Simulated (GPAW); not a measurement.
# Co K-edge XANES of ZrCo3B2 (P6/mmm)

What does one-electron theory with a core hole give for the Co K edge of ZrCo3B2 (P6/mmm)?

Main program and level: GPAW 26.7.0; X-ray absorption from dipole matrix elements to empty bands, plane-wave PAW LDA.

Report form: the programs' logs are mostly left out.

## Step 1: Set-up

It takes space group P6/mmm (No. 191, hexagonal). The conventional cell has a = 4.863 Å, b = 4.863 Å, c = 3.043 Å, α = 90.00°, β = 90.00°, γ = 120.00°. Nearest to Zr lie 6 B at 2.81 Å and 12 Co at 2.87 Å and 2 Zr at 3.04 Å. Nearest to Co lie 4 B at 2.07 Å and 4 Co at 2.43 Å and 4 Zr at 2.87 Å. Nearest to B lie 6 Co at 2.07 Å and 3 B at 2.81 Å and 3 Zr at 2.81 Å. Farther neighbours are not listed.

As a file:

```cif
data_structure
_symmetry_space_group_name_H-M 'P 1'
_symmetry_Int_Tables_number 1
_cell_length_a 4.8630
_cell_length_b 4.8630
_cell_length_c 3.0430
_cell_angle_alpha 90.000
_cell_angle_beta 90.000
_cell_angle_gamma 120.000
_cell_volume 62.32
loop_
_atom_site_label
_atom_site_type_symbol
_atom_site_fract_x
_atom_site_fract_y
_atom_site_fract_z
_atom_site_occupancy
Zr1 Zr 0.00000 0.00000 0.00000 1
Co2 Co 0.00000 0.50000 0.50000 1
Co3 Co 0.50000 0.50000 0.50000 1
Co4 Co 0.50000 0.00000 0.50000 1
B5 B 0.66667 0.33333 0.00000 1
B6 B 0.33333 0.66667 0.00000 1
```

## Step 2: Ground state of the crystal

A plain self-consistent run shows whether there is a gap and which moments survive; both decide the set-up of the core-hole run.

Contents of scf.py:

```python
import numpy as np
from ase import Atoms
from ase.parallel import parprint, paropen
from gpaw import GPAW, PW, FermiDirac, Mixer, MixerDif, setup_paths
from gpaw.test import gen
setup_paths.insert(0, '.')
gen('Co', name='nch1s', xcname='LDA', corehole=(1, 0, 0), write_xml=True)
from gpaw.mpi import world
world.barrier()

atoms = Atoms('ZrCo3B2',
    cell=[[4.863, 0, 0],
     [-2.4315, 4.21148154, 0],
     [0, 0, 3.043]],
    scaled_positions=[[0, 0, 0],
     [0, 0.5, 0.5],
     [0.5, 0.5, 0.5],
     [0.5, 0, 0.5],
     [0.66666667, 0.33333333, 0],
     [0.33333333, 0.66666667, 0]],
    magmoms=[0.0, 3.0, 3.0, 3.0, 0.0, 0.0],
    pbc=True)
atoms.calc = calc = GPAW(legacy_gpaw=True, mode=PW(430, force_complex_dtype=True), xc='LDA', setups={1: 'nch1s'},
    kpts={'size': (6, 6, 8), 'gamma': True}, occupations=FermiDirac(0.05),
    charge=0, mixer=MixerDif(0.05, 8, 50), maxiter=150,
    convergence={'density': 0.0001, 'eigenstates': 1e-6}, txt='scf.txt')
energy = atoms.get_potential_energy() + calc.get_reference_energy()
ef = calc.get_fermi_level()
out = dict(energy=energy, fermi=ef, forces=atoms.get_forces().tolist(), magmoms=atoms.get_magnetic_moments().tolist())
parprint(f'all-electron energy {energy:.4f} eV, Fermi level {ef:.4f} eV')
ev = np.array([[calc.get_eigenvalues(k, s) for k in range(len(calc.get_ibz_k_points()))] for s in range(calc.get_number_of_spins())])
out['homo'], out['lumo'], out['counts'] = ev[ev < ef].max(), ev[ev > ef].min(), sorted(set((ev < ef).sum((0, 2)).tolist()))
out['filled'] = (ev[:, 0] < ef).sum(1).tolist()
import json
with paropen('out.json', 'w') as f:
    json.dump(out, f)
```

Started as:

```
$ OMP_NUM_THREADS=1 mpirun -n 4 gpaw python scf.py
```

The job ended after 47 s (4 MPI ranks of Intel Xeon Platinum 8375C at 2.90GHz (Ice Lake), shared host; peak memory 0.29 GiB).

The mesh shows no gap, so the system is treated as a metal and the core electron is put at the Fermi level (neutral cell).

## Step 3: Spectrum without a core hole, Co atom 2

This cheap baseline ignores the attraction of the hole: it shows the absorber's empty states as they are in the ground state. The data set with a hole of occupation 0 only carries the core orbital.

The absorber has 4 B at 2.07 Å and 4 Co at 2.43 Å (8-fold, site symmetry mmm).

Contents of xas.py:

```python
import numpy as np
from ase import Atoms
from ase.parallel import parprint, paropen
from gpaw import GPAW, PW, FermiDirac, Mixer, MixerDif, setup_paths
from gpaw.test import gen
setup_paths.insert(0, '.')
gen('Co', name='nch1s', xcname='LDA', corehole=(1, 0, 0), write_xml=True)
from gpaw.mpi import world
world.barrier()

atoms = Atoms('ZrCo3B2',
    cell=[[4.863, 0, 0],
     [-2.4315, 4.21148154, 0],
     [0, 0, 3.043]],
    scaled_positions=[[0, 0, 0],
     [0, 0.5, 0.5],
     [0.5, 0.5, 0.5],
     [0.5, 0, 0.5],
     [0.66666667, 0.33333333, 0],
     [0.33333333, 0.66666667, 0]],
    magmoms=[0.0, 3.0, 3.0, 3.0, 0.0, 0.0],
    pbc=True)
atoms.calc = calc = GPAW(legacy_gpaw=True, mode=PW(430, force_complex_dtype=True), xc='LDA', setups={1: 'nch1s'},
    kpts={'size': (8, 8, 11), 'gamma': True}, occupations=FermiDirac(0.1),
    charge=0, mixer=MixerDif(0.05, 8, 50), maxiter=150,
    convergence={'density': 0.0001, 'eigenstates': 1e-6}, txt='scf.txt')
energy = atoms.get_potential_energy() + calc.get_reference_energy()
ef = calc.get_fermi_level()
out = dict(energy=energy, fermi=ef, forces=atoms.get_forces().tolist(), magmoms=atoms.get_magnetic_moments().tolist())
parprint(f'all-electron energy {energy:.4f} eV, Fermi level {ef:.4f} eV')
ev = np.array([[calc.get_eigenvalues(k, s) for k in range(len(calc.get_ibz_k_points()))] for s in range(calc.get_number_of_spins())])
out['homo'], out['lumo'], out['counts'] = ev[ev < ef].max(), ev[ev > ef].min(), sorted(set((ev < ef).sum((0, 2)).tolist()))
out['filled'] = (ev[:, 0] < ef).sum(1).tolist()

from ase.units import Ha
from gpaw.xas import dipole_matrix_elements
nb = int(calc.get_number_of_electrons() / 2) + 60
top, nb = nb, nb + 8 + nb // 12
nscf = calc.fixed_density(kpts={'size': (4, 4, 6), 'gamma': True}, nbands=nb,
    convergence={'bands': top, 'eigenstates': 5e-3}, maxiter=60, txt='nscf.txt')
cell = atoms.cell.array
ops = [cell.T @ U.T @ np.linalg.inv(cell.T) for U in nscf.wfs.kd.symmetry.op_scc]
E = np.arange(-25, 34, 0.1)
fwhm = np.interp(E, [4, 25], [1.33, 3.5])
Y, X, zero, highest = 0, 0, 1e9, 1e9
for spin in range(nscf.get_number_of_spins()):
    wfs = nscf.wfs
    mine = wfs.bd.get_slice()  # this rank's bands
    A = dipole_matrix_elements(wfs.setups[1])
    eps = np.zeros((wfs.kd.nibzkpts, nb))
    d = np.zeros((3, A.shape[1], wfs.kd.nibzkpts, nb), complex)
    for kpt in wfs.kpt_u:
        if kpt.s == spin and 1 in kpt.P_ani:
            eps[kpt.k, mine] = kpt.eps_n * Ha
            d[:, :, kpt.k, mine] = (kpt.weight * wfs.nspins / 2) ** 0.5 * np.inner(A, kpt.P_ani[1])
    world.sum(eps)
    world.sum(d)
    T = np.einsum('amkn,bmkn->abkn', d, d.conj()).real
    T = sum(np.einsum('ai,ijkn,bj->abkn', R, T, R) for R in ops) / len(ops)
    empty = eps > ef
    zero, highest = min(zero, eps[empty].min()), min(highest, eps[:, top - 1].min())
    lines = [(eps, T, empty)] if spin == 0 else lines + [(eps, T, empty)]
for eps, T, empty in lines:
    f = np.einsum('aakn->akn', T).reshape(3, -1)
    x = eps.ravel() - zero
    w = np.interp(x, E, fwhm) / 2.35482
    g = np.exp(-0.5 * ((E[:, None] - x) / w) ** 2) / (w * (2 * np.pi) ** 0.5)
    Y = Y + (f * empty.ravel()) @ g.T
    X = X + (f * ~empty.ravel()) @ g.T
out.update(E=E.round(2).tolist(), xas=Y.tolist(), xes=X.tolist(), zero=zero, valid=highest - zero, nk=len(eps), nb=nb)
for i in range(0, len(E), 10):
    parprint(f'{E[i]:7.2f}', *(f'{v:10.3e}' for v in Y[:, i]))
import json
with paropen('out.json', 'w') as f:
    json.dump(out, f)
```

Started as:

```
$ OMP_NUM_THREADS=1 mpirun -n 4 gpaw python xas.py
```

Run time: 2.1 min. Hardware: 4 MPI ranks; peak memory 0.49 GiB; 8.6 min of CPU time.

The Co K spectrum, Co atom 2, no core hole (energy from the lowest empty level; intensity scaled to a mean of 1 over the first 20 eV; polarised curves are means over the symmetry-equivalent atoms):

| E (eV) | isotropic | ε ⊥ c | ε ∥ c |
| --- | --- | --- | --- |
| -2.0 | 0.00 | 0.00 | 0.00 |
| -1.0 | 0.03 | 0.03 | 0.04 |
| 0.0 | 0.36 | 0.31 | 0.46 |
| 1.0 | 0.62 | 0.48 | 0.91 |
| 2.0 | 0.45 | 0.28 | 0.79 |
| 3.0 | 0.29 | 0.22 | 0.43 |
| 4.0 | 0.32 | 0.25 | 0.47 |
| 5.0 | 0.45 | 0.35 | 0.66 |
| 6.0 | 0.43 | 0.39 | 0.50 |
| 7.0 | 0.32 | 0.35 | 0.24 |
| 8.0 | 0.40 | 0.50 | 0.21 |
| 9.0 | 0.72 | 0.91 | 0.34 |
| 10.0 | 1.10 | 1.38 | 0.53 |
| 11.0 | 1.18 | 1.43 | 0.67 |
| 12.0 | 1.06 | 1.26 | 0.67 |
| 13.0 | 1.21 | 1.34 | 0.95 |
| 14.0 | 1.40 | 1.40 | 1.41 |
| 15.0 | 1.56 | 1.48 | 1.72 |
| 16.0 | 1.90 | 1.77 | 2.14 |
| 17.0 | 2.13 | 1.94 | 2.52 |
| 18.0 | 1.90 | 1.74 | 2.23 |
| 19.0 | 1.59 | 1.56 | 1.65 |
| 20.0 | 1.50 | 1.58 | 1.36 |
| 21.0 | 1.50 | 1.61 | 1.27 |
| 22.0 | 1.42 | 1.52 | 1.22 |
| 23.0 | 1.36 | 1.41 | 1.26 |
| 24.0 | 1.40 | 1.40 | 1.40 |
| 25.0 | 1.51 | 1.45 | 1.62 |
| 26.0 | 1.64 | 1.50 | 1.91 |
| 27.0 | 1.91 | 1.69 | 2.33 |
| 28.0 | 2.59 | 2.35 | 3.07 |
| 29.0 | 3.68 | 3.46 | 4.11 |
| 30.0 | 4.39 | 4.21 | 4.75 |
| 31.0 | 3.96 | 3.81 | 4.24 |
| 32.0 | 2.79 | 2.69 | 2.99 |

Main maxima below 30 eV (height): 1.0 eV (0.62), 5.4 eV (0.47), 10.7 eV (1.20) and 17.0 eV (2.13). A K edge sees empty p states, which here mix into the lowest empty bands, so that weight starts at the zero.

The same matrix elements for filled bands give the Co K emission of Co atom 2 (ground-state approximation; energy from the lowest empty level, largest value 1):

| E (eV) | emission |
| --- | --- |
| -24.00 | 0.00 |
| -23.25 | 0.00 |
| -22.50 | 0.00 |
| -21.75 | 0.00 |
| -21.00 | 0.00 |
| -20.25 | 0.00 |
| -19.50 | 0.00 |
| -18.75 | 0.00 |
| -18.00 | 0.00 |
| -17.25 | 0.00 |
| -16.50 | 0.00 |
| -15.75 | 0.00 |
| -15.00 | 0.00 |
| -14.25 | 0.00 |
| -13.50 | 0.00 |
| -12.75 | 0.00 |
| -12.00 | 0.00 |
| -11.25 | 0.01 |
| -10.50 | 0.04 |
| -9.75 | 0.12 |
| -9.00 | 0.23 |
| -8.25 | 0.35 |
| -7.50 | 0.33 |
| -6.75 | 0.17 |
| -6.00 | 0.24 |
| -5.25 | 0.45 |
| -4.50 | 0.70 |
| -3.75 | 0.97 |
| -3.00 | 0.91 |
| -2.25 | 0.70 |
| -1.50 | 0.62 |
| -0.75 | 0.43 |
| 0.00 | 0.19 |
| 0.75 | 0.03 |
| 1.50 | 0.00 |
| 2.25 | 0.00 |
| 3.00 | 0.00 |

Emission maxima: -8.0 eV (0.37) and -3.4 eV (1.00).

## Step 4: Supercell without a hole, the energy reference

The photon energy needs a difference of total energies, so the cell and mesh of the coming hole run are first run without a hole.

Changes to scf.py since step 2:

```diff
@@ -10,16 +10,28 @@
 
-atoms = Atoms('ZrCo3B2',
-    cell=[[4.863, 0, 0],
-     [-2.4315, 4.21148154, 0],
-     [0, 0, 3.043]],
+atoms = Atoms('Zr3Co9B6',
+    cell=[[-2.4315, 4.21148154, 3.043],
+     [-2.4315, -4.21148154, 3.043],
+     [4.863, 0, 3.043]],
     scaled_positions=[[0, 0, 0],
-     [0, 0.5, 0.5],
-     [0.5, 0.5, 0.5],
-     [0.5, 0, 0.5],
+     [0.33333333, 0.33333333, 0.33333333],
+     [0.66666667, 0.66666667, 0.66666667],
+     [0.5, 0, 0],
+     [0.83333333, 0.33333333, 0.33333333],
+     [0.16666667, 0.66666667, 0.66666667],
+     [0.33333333, 0.83333333, 0.33333333],
+     [0.66666667, 0.16666667, 0.66666667],
+     [0, 0.5, 0],
+     [0, 0, 0.5],
+     [0.33333333, 0.33333333, 0.83333333],
+     [0.66666667, 0.66666667, 0.16666667],
+     [0, 0.66666667, 0.33333333],
+     [0.33333333, 0, 0.66666667],
      [0.66666667, 0.33333333, 0],
-     [0.33333333, 0.66666667, 0]],
-    magmoms=[0.0, 3.0, 3.0, 3.0, 0.0, 0.0],
+     [0.33333333, 0.66666667, 0],
+     [0.66666667, 0, 0.33333333],
+     [0, 0.33333333, 0.66666667]],
+    magmoms=[0.0, 0.0, 0.0, 3.0, 3.0, 3.0, 3.0, 3.0, 3.0, 3.0, 3.0, 3.0, 0.0, 0.0, 0.0, 0.0, 0.0, 0.0],
     pbc=True)
-atoms.calc = calc = GPAW(legacy_gpaw=True, mode=PW(430, force_complex_dtype=True), xc='LDA', setups={1: 'nch1s'},
-    kpts={'size': (6, 6, 8), 'gamma': True}, occupations=FermiDirac(0.05),
+atoms.calc = calc = GPAW(legacy_gpaw=True, mode=PW(430, force_complex_dtype=True), xc='LDA', setups={3: 'nch1s'},
+    kpts={'size': (3, 3, 3), 'gamma': True}, occupations=FermiDirac(0.1),
     charge=0, mixer=MixerDif(0.05, 8, 50), maxiter=150,
```

Started as:

```
$ OMP_NUM_THREADS=1 mpirun -n 4 gpaw python scf.py
```

Run time: 99 s. Hardware: 4 MPI ranks; peak memory 0.45 GiB; 6.6 min of CPU time.

Reference energy: -638043.693 eV with the cores included.

## Step 5: Spectrum with XCH, Co atom 2

The holes are 5.7 Å apart. In GPAW the data set carries the hole's charge, so charge=0 means a charged cell and charge=-1 a neutral one. The excited electron is kept in the cell, where it fills the lowest empty states and screens the hole. After the field has converged, empty bands are computed with the density fixed and the dipole matrix elements are summed.

Changes to xas.py since step 3:

```diff
@@ -6,3 +6,3 @@
 setup_paths.insert(0, '.')
-gen('Co', name='nch1s', xcname='LDA', corehole=(1, 0, 0), write_xml=True)
+gen('Co', name='fch1s', xcname='LDA', corehole=(1, 0, 1), write_xml=True)
 from gpaw.mpi import world
@@ -10,17 +10,29 @@
 
-atoms = Atoms('ZrCo3B2',
-    cell=[[4.863, 0, 0],
-     [-2.4315, 4.21148154, 0],
-     [0, 0, 3.043]],
+atoms = Atoms('Zr3Co9B6',
+    cell=[[-2.4315, 4.21148154, 3.043],
+     [-2.4315, -4.21148154, 3.043],
+     [4.863, 0, 3.043]],
     scaled_positions=[[0, 0, 0],
-     [0, 0.5, 0.5],
-     [0.5, 0.5, 0.5],
-     [0.5, 0, 0.5],
+     [0.33333333, 0.33333333, 0.33333333],
+     [0.66666667, 0.66666667, 0.66666667],
+     [0.5, 0, 0],
+     [0.83333333, 0.33333333, 0.33333333],
+     [0.16666667, 0.66666667, 0.66666667],
+     [0.33333333, 0.83333333, 0.33333333],
+     [0.66666667, 0.16666667, 0.66666667],
+     [0, 0.5, 0],
+     [0, 0, 0.5],
+     [0.33333333, 0.33333333, 0.83333333],
+     [0.66666667, 0.66666667, 0.16666667],
+     [0, 0.66666667, 0.33333333],
+     [0.33333333, 0, 0.66666667],
      [0.66666667, 0.33333333, 0],
-     [0.33333333, 0.66666667, 0]],
-    magmoms=[0.0, 3.0, 3.0, 3.0, 0.0, 0.0],
+     [0.33333333, 0.66666667, 0],
+     [0.66666667, 0, 0.33333333],
+     [0, 0.33333333, 0.66666667]],
+    magmoms=[0.0, 0.0, 0.0, 3.0, 3.0, 3.0, 3.0, 3.0, 3.0, 3.0, 3.0, 3.0, 0.0, 0.0, 0.0, 0.0, 0.0, 0.0],
     pbc=True)
-atoms.calc = calc = GPAW(legacy_gpaw=True, mode=PW(430, force_complex_dtype=True), xc='LDA', setups={1: 'nch1s'},
-    kpts={'size': (8, 8, 11), 'gamma': True}, occupations=FermiDirac(0.1),
-    charge=0, mixer=MixerDif(0.05, 8, 50), maxiter=150,
+atoms.calc = calc = GPAW(legacy_gpaw=True, mode=PW(430, force_complex_dtype=True), xc='LDA', setups={3: 'fch1s'},
+    kpts={'size': (3, 3, 3), 'gamma': True}, occupations=FermiDirac(0.1),
+    charge=-1, mixer=MixerDif(0.05, 8, 50), maxiter=150,
     convergence={'density': 0.0001, 'eigenstates': 1e-6}, txt='scf.txt')
@@ -36,5 +48,5 @@
 from gpaw.xas import dipole_matrix_elements
-nb = int(calc.get_number_of_electrons() / 2) + 60
+nb = int(calc.get_number_of_electrons() / 2) + 174
 top, nb = nb, nb + 8 + nb // 12
-nscf = calc.fixed_density(kpts={'size': (4, 4, 6), 'gamma': True}, nbands=nb,
+nscf = calc.fixed_density(kpts={'size': (3, 3, 3), 'gamma': True}, nbands=nb,
     convergence={'bands': top, 'eigenstates': 5e-3}, maxiter=60, txt='nscf.txt')
@@ -42,3 +54,3 @@
 ops = [cell.T @ U.T @ np.linalg.inv(cell.T) for U in nscf.wfs.kd.symmetry.op_scc]
-E = np.arange(-25, 34, 0.1)
+E = np.arange(-6, 34, 0.1)
 fwhm = np.interp(E, [4, 25], [1.33, 3.5])
@@ -48,3 +60,3 @@
     mine = wfs.bd.get_slice()  # this rank's bands
-    A = dipole_matrix_elements(wfs.setups[1])
+    A = dipole_matrix_elements(wfs.setups[3])
     eps = np.zeros((wfs.kd.nibzkpts, nb))
@@ -52,5 +64,5 @@
     for kpt in wfs.kpt_u:
-        if kpt.s == spin and 1 in kpt.P_ani:
+        if kpt.s == spin and 3 in kpt.P_ani:
             eps[kpt.k, mine] = kpt.eps_n * Ha
-            d[:, :, kpt.k, mine] = (kpt.weight * wfs.nspins / 2) ** 0.5 * np.inner(A, kpt.P_ani[1])
+            d[:, :, kpt.k, mine] = (kpt.weight * wfs.nspins / 2) ** 0.5 * np.inner(A, kpt.P_ani[3])
     world.sum(eps)
```

Started as:

```
$ OMP_NUM_THREADS=1 mpirun -n 4 gpaw python xas.py
```

It took 5.1 min on 4 MPI ranks; peak memory 0.72 GiB.

The Co K spectrum, Co atom 2, excited-electron core hole (neutral cell) (energy from the lowest empty level; intensity scaled to a mean of 1 over the first 20 eV; polarised curves are means over the symmetry-equivalent atoms):

| E (eV) | isotropic | ε ⊥ c | ε ∥ c |
| --- | --- | --- | --- |
| -2.0 | 0.00 | 0.00 | 0.00 |
| -1.4 | 0.00 | 0.00 | 0.01 |
| -0.8 | 0.05 | 0.04 | 0.08 |
| -0.2 | 0.25 | 0.18 | 0.37 |
| 0.4 | 0.51 | 0.39 | 0.76 |
| 1.0 | 0.58 | 0.43 | 0.89 |
| 1.6 | 0.51 | 0.34 | 0.85 |
| 2.2 | 0.35 | 0.22 | 0.62 |
| 2.8 | 0.27 | 0.20 | 0.42 |
| 3.4 | 0.30 | 0.25 | 0.40 |
| 4.0 | 0.33 | 0.26 | 0.47 |
| 4.6 | 0.40 | 0.30 | 0.60 |
| 5.2 | 0.44 | 0.35 | 0.62 |
| 5.8 | 0.41 | 0.37 | 0.49 |
| 6.4 | 0.38 | 0.38 | 0.37 |
| 7.0 | 0.36 | 0.42 | 0.26 |
| 7.6 | 0.38 | 0.48 | 0.18 |
| 8.2 | 0.50 | 0.63 | 0.23 |
| 8.8 | 0.71 | 0.89 | 0.35 |
| 9.4 | 0.95 | 1.19 | 0.45 |
| 10.0 | 1.10 | 1.40 | 0.50 |
| 10.6 | 1.14 | 1.43 | 0.57 |
| 11.2 | 1.16 | 1.39 | 0.71 |
| 11.8 | 1.20 | 1.38 | 0.85 |
| 12.4 | 1.22 | 1.36 | 0.93 |
| 13.0 | 1.23 | 1.32 | 1.04 |
| 13.6 | 1.28 | 1.30 | 1.24 |
| 14.2 | 1.42 | 1.37 | 1.53 |
| 14.8 | 1.61 | 1.50 | 1.82 |
| 15.4 | 1.80 | 1.65 | 2.09 |
| 16.0 | 1.98 | 1.81 | 2.32 |
| 16.6 | 2.09 | 1.89 | 2.48 |
| 17.2 | 2.05 | 1.85 | 2.44 |
| 17.8 | 1.87 | 1.71 | 2.18 |
| 18.4 | 1.64 | 1.56 | 1.79 |
| 19.0 | 1.47 | 1.48 | 1.45 |
| 19.6 | 1.40 | 1.48 | 1.25 |
| 20.2 | 1.40 | 1.51 | 1.19 |
| 20.8 | 1.42 | 1.52 | 1.21 |
| 21.4 | 1.42 | 1.50 | 1.25 |
| 22.0 | 1.38 | 1.45 | 1.26 |
| 22.6 | 1.33 | 1.38 | 1.24 |
| 23.2 | 1.30 | 1.32 | 1.25 |
| 23.8 | 1.31 | 1.30 | 1.31 |
| 24.4 | 1.36 | 1.32 | 1.44 |
| 25.0 | 1.43 | 1.34 | 1.60 |
| 25.6 | 1.50 | 1.37 | 1.76 |
| 26.2 | 1.55 | 1.38 | 1.91 |
| 26.8 | 1.59 | 1.37 | 2.03 |
| 27.4 | 1.62 | 1.38 | 2.11 |
| 28.0 | 1.66 | 1.41 | 2.15 |
| 28.6 | 1.70 | 1.46 | 2.16 |
| 29.2 | 1.73 | 1.53 | 2.13 |
| 29.8 | 1.75 | 1.59 | 2.06 |
| 30.4 | 1.73 | 1.60 | 1.98 |
| 31.0 | 1.68 | 1.57 | 1.89 |
| 31.6 | 1.59 | 1.51 | 1.77 |

Main maxima below 30 eV (height): 0.9 eV (0.58), 5.2 eV (0.44), 16.8 eV (2.09) and 29.8 eV (1.75). 

The total-energy difference is 7689.16 eV.

[end of part 1 of 2]

[Logs are printed without paths, hosts, clocks, repeated set-up lines and the standing remarks that a program may print on its own settings, such as how far it seeks lower states.]

[Hosts, paths, dates, database ids (printed as entryN), source tags and the programs' standing remarks are cut or masked in the printed files.]

[Lists of maxima count a maximum above −3 eV only where it reaches 4 % of the highest in the window and stands out from its surroundings by 2 % of it (1.5 % where it reaches 55 %); shoulders and weaker maxima are passed over, and of the rest the first, up to two pre-edge ones and the few strongest are named.]
